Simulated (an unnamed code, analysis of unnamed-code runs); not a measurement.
# How often does F try the jump in Ba2ZnF6 (I4/mmm)?, part 2 of 2

Aim: the prefactor of a hop in Ba2ZnF6 (I4/mmm) (V_F hop (2.9 Å), charge 0) from the modes of the moving atom at the start and at the top of a path found beforehand. Model: a cell of 54 host atoms with 1 F taken out.

unnamed code; plane-wave PAW DFT, PBEsol; finite-difference force constants of the moving atom alone.

So far. Step 2 (Vibrations of the moving atom at the start point): The three modes are 138, 148 and 353 cm⁻¹: all real, a minimum for this atom with the others held.

### 3. Vibrations of the moving atom at the top of the path

The same at the top, where the mode along the path should be imaginary.

File q0_M1.top.modes/input.yaml:

```yaml
crystal:
  lattice:
    - [0.0, -8.21403502, 0.0]
    - [12.32105253, 0.0, 0.0]
    - [-2.05350875, 2.05350875, 7.92981408]
  atoms:
    - { symbol: Ba, position: [0.41783735, 0.27604453, 0.68710165] }
    - { symbol: Ba, position: [0.06811758, 0.04601182, 0.30202671] }
[... 7 atom lines left out ...]
    - { symbol: Ba, position: [0.42594573, 0.61303899, 0.6925168] }
[... 1 atom line left out ...]
    - { symbol: Zn, position: [0.24954306, 0.49599535, 0.00390153] }
    - { symbol: F, position: [0.31912961, 0.53671429, 0.25047094] }
    - { symbol: F, position: [0.18491274, 0.45143516, 0.75707198] }
[... 3 atom lines left out ...]
    - { symbol: F, position: [0.016654, 0.5425525, 0.00960649] }
[... 2 atom lines left out ...]
    - { symbol: Zn, position: [0.25008896, 0.84233289, 0.00313349] }
[... 1 atom line left out ...]
    - { symbol: F, position: [0.20404559, 0.76576178, 0.77282752] }
    - { symbol: F, position: [0.46624364, 0.57192576, -0.00029899] }
[... 14 atom lines left out ...]
    - { symbol: Zn, position: [0.72966364, 0.50186433, -0.0029218] }
[... 6 atom lines left out ...]
    - { symbol: Ba, position: [0.57629123, 0.71630661, 0.30947203] }
[... 3 atom lines left out ...]
    - { symbol: F, position: [0.75829306, 0.66920632, -0.03057106] }
[... 2 atom lines left out ...]
    - { symbol: F, position: [0.50539454, 0.82689779, 0.04619291] }
  symmetry: { detect: false }
basis:
  ecutwfc: 420
  xc_grid: 2
hamiltonian:
  xc: pbesol
kpoints:
  mp_grid: { grid: [1, 1, 1], shift: [0.25, 0.25, 0.25] }
magnetization:
  spin_polarized: true
  initial_magnetization: 1
  spin_locking: { lock_magnetization: hard }
scf:
  occupations: { method: fixed }
  max_iter: 120
phonons:
  supercell: [1, 1, 1]
  displaced_sites: [23]
  amplitude: 0.02
```

Run with:

```console
> dft run input.yaml --threads 4 --pin off --max-ram 14131MiB --backend cpu --events-out ev --progress --plain --runs-dir out
```

Numbers of over 12 decimals in the logs are rounded to 6 here.

Log:

```text
[...]
Crystal: 53 atoms, lattice volume = 802.541 Å³
Basis set: ecut = 420 eV, 15695 PW (Γ), exchange–correlation on 120×180×120 points (8 copies of the dense FFT grid, shifted against one another)
Bands: 272, of which v1, the nominal top of the filled ones, is band 219 counted from 1 (218 counted from 0)
Symmetry: 1 space group operations
k-points: 1
[...]
Starting moments: Σ|m| = 1 μB on 53 of 53 sites
[...]
SCF 1 converged in 13 iterations: F = -118129.623268 eV  dr2 = 9.75e-8
[...]
SCF iter   5: F=-118129.623268 eV  HF=-118129.623268 eV  |F-HF|=1.02e-10  |Δ(HF+E_count)|=  4.22e-10  Δρ=9.20e-8 (↑8.65e-8 ↓9.20e-8)  dr2=2.29e-10  dr2_m=1.79e-12  M=1.000 μB ∫|m|=1.040 μB  ethr=1.00e-12  ⟨swp⟩=13.5  Hψ=3576  notcnv=0
SCF 2 converged in 5 iterations: F = -118129.623268 eV  dr2 = 2.29e-10
[...]
SCF iter  11: F=-118129.623017 eV  HF=-118129.623017 eV  |F-HF|=5.82e-11  |Δ(HF+E_count)|=  2.91e-11  Δρ=5.55e-8 (↑5.55e-8 ↓5.53e-8)  dr2=6.23e-11  dr2_m=8.24e-14  M=1.000 μB ∫|m|=1.040 μB  ethr=1.00e-12  ⟨swp⟩=4.0  Hψ=1532  notcnv=0
SCF 3 converged in 11 iterations: F = -118129.623017 eV  dr2 = 6.23e-11
[...]
SCF iter   8: F=-118129.623004 eV  HF=-118129.623004 eV  |F-HF|=1.46e-11  |Δ(HF+E_count)|=  1.46e-11  Δρ=1.57e-8 (↑1.50e-8 ↓1.57e-8)  dr2=1.04e-11  dr2_m=1.39e-13  M=1.000 μB ∫|m|=1.040 μB  ethr=1.00e-12  ⟨swp⟩=3.5  Hψ=1427  notcnv=0
SCF 4 converged in 8 iterations: F = -118129.623004 eV  dr2 = 1.04e-11
[...]
SCF iter  11: F=-118129.622660 eV  HF=-118129.622660 eV  |F-HF|=4.37e-11  |Δ(HF+E_count)|=  2.91e-11  Δρ=5.02e-8 (↑4.96e-8 ↓5.02e-8)  dr2=4.78e-11  dr2_m=3.27e-13  M=1.000 μB ∫|m|=1.040 μB  ethr=1.00e-12  ⟨swp⟩=4.0  Hψ=1560  notcnv=0
SCF 5 converged in 11 iterations: F = -118129.622660 eV  dr2 = 4.78e-11
[...]
SCF iter   8: F=-118129.622886 eV  HF=-118129.622886 eV  |F-HF|=0.00e0  |Δ(HF+E_count)|=  5.82e-11  Δρ=1.79e-8 (↑1.78e-8 ↓1.79e-8)  dr2=1.34e-11  dr2_m=1.95e-13  M=1.000 μB ∫|m|=1.040 μB  ethr=1.00e-12  ⟨swp⟩=3.5  Hψ=1427  notcnv=0
SCF 6 converged in 8 iterations: F = -118129.622886 eV  dr2 = 1.34e-11
[...]
SCF iter  10: F=-118129.622565 eV  HF=-118129.622565 eV  |F-HF|=5.82e-11  |Δ(HF+E_count)|=  4.37e-11  Δρ=1.60e-8 (↑1.60e-8 ↓1.58e-8)  dr2=7.01e-12  dr2_m=1.36e-14  M=1.000 μB ∫|m|=1.040 μB  ethr=1.00e-12  ⟨swp⟩=4.0  Hψ=1533  notcnv=0
SCF 7 converged in 10 iterations: F = -118129.622565 eV  dr2 = 7.01e-12
[...]
SCF iter   7: F=-118129.622586 eV  HF=-118129.622586 eV  |F-HF|=5.82e-11  |Δ(HF+E_count)|=  7.28e-11  Δρ=5.89e-8 (↑5.89e-8 ↓5.85e-8)  dr2=9.13e-11  dr2_m=1.31e-13  M=1.000 μB ∫|m|=1.040 μB  ethr=1.00e-12  ⟨swp⟩=4.0  Hψ=1690  notcnv=0
SCF 8 converged in 7 iterations: F = -118129.622586 eV  dr2 = 9.13e-11
SCF converged after 5 iterations
Magnetization: 1.0000 μB (219.0000 up, 218.0000 down)
Absolute magnetization: 1.0447 μB (∫|ρ↑−ρ↓|, with the PAW one-centre terms)
[...]
Per-site moments (μB) at R_I (Å): [(0.00857021, 1.050758), (0.000328229, 1.051501), (0.00133111, 0.791821), [... 50 left out ...]
Free energy (F): -118129.623268 eV
[...]
Internal energy: -118129.623268 eV  (E = F + TS)
E sigma→0 (E₀):  -118129.623268 eV
Fermi energy:    9.831945 (↑ 9.831945, ↓ 5.431880) eV
[...]
--- Forces (eV/Å), atoms counted from 1 ---
  atom   1  Ba    -0.00078566    -0.00010172    -0.00029534
  atom   2  Ba    -0.00151013    -0.00059151     0.00041045
  [... 7 atoms left out ...]
  atom  10  Ba     0.00179662     0.00064638    -0.00201643
  [... 1 atom left out ...]
  atom  12  Zn    -0.00079886     0.00143431     0.00164299
  atom  13  F      0.00034692    -0.00151212    -0.00044242
  atom  14  F     -0.00090176    -0.00152080    -0.00155574
  [... 3 atoms left out ...]
  atom  18  F      0.00104799    -0.00267657    -0.00084084
  [... 2 atoms left out ...]
  atom  21  Zn    -0.00164693     0.00004509     0.00148821
  [... 2 atoms left out ...]
  atom  24  F      0.00039718    -0.00444764    -0.00053221
  [... 14 atoms left out ...]
  atom  39  Zn     0.00236871     0.00575634     0.00185572
  [... 6 atoms left out ...]
  atom  46  Ba     0.00175105     0.00151027     0.00144969
  [... 6 atoms left out ...]
  atom  53  F     -0.00014386     0.00123461    -0.00121827
  max |Σ_I F_I| component: 2.30e-6 eV/Å
--- Band table (eV) ---
[...]
transpose residual: 1.9e-3 eV/Å²
[...]
frequencies among the named sites at Γ of the cell (cm⁻¹): -143.13 222.26 272.94
  unstable modes among the named sites: 1
  frequencies as built, with no sum rule (cm⁻¹): -143.13 222.25 272.94
  zero-point energy: 0.030698 eV/cell   skipped modes (ω ≤ 0): 1, of them read as no rigid motion or as one in doubt: 1 (1.000e0 modes/cell left out, lowest -143.13 cm⁻¹)
[...]
```

The job ended after 2.9 min (4 threads of Arm Neoverse V2, shared host; peak memory 2.4 GiB; 12 min of CPU time).

Numbers from this step:

* free energy: -118129.6233 eV
* total moment: 1 μB
* integral of the absolute spin density: 1.045 μB
* spin contamination: 0.001515
* frequencies of moving atom: -143.1, 222.3, 272.9 cm⁻¹ (negative: imaginary)

The three modes are 143i, 222 and 273 cm⁻¹: one imaginary, a saddle of first order for this atom with the others held.

### 4. Attempt frequency and hop rate

Analysis of the runs above: harmonic transition-state theory from the moving atom's modes alone (Vineyard), PBEsol.

It gives:

```
attempt frequency : 3.548 THz
```

Hop rate against temperature:

```
temperature (K)  hop rate (1/s)
            200          7.9e-9
            300          0.0605
            400             167
            600           4.6e5
            800           2.4e7
           1000           2.6e8
```

### 5. Summary of results

* attempt frequency (attempt frequency and hop rate): 3.55 THz

The attempt frequency, the product of the three frequencies at the start over that of the two real ones at the top (Vineyard), is 3.5 THz. With the barrier of 0.82 eV it gives 4.6e+05 hops a second at 600 K along this one path; equivalent neighbouring sites multiply that. The host's atoms were held, though they move along the path too, so the prefactor is rough. What this leaves open: one k-point off the zone centre stands for the whole zone; periodic copies of the defect are only 8.2 Å apart; PBEsol makes the gap too small and tends to spread out bound carriers; spin–orbit coupling, which can matter with heavy atoms, is left out.

[Logs are printed without paths, hosts, clocks, repeated set-up lines and the standing remarks that a program may print on its own settings, such as how far it seeks lower states.]

[Hosts, paths, dates, database ids (printed as entryN), source tags and the programs' standing remarks are cut or masked in the printed files.]
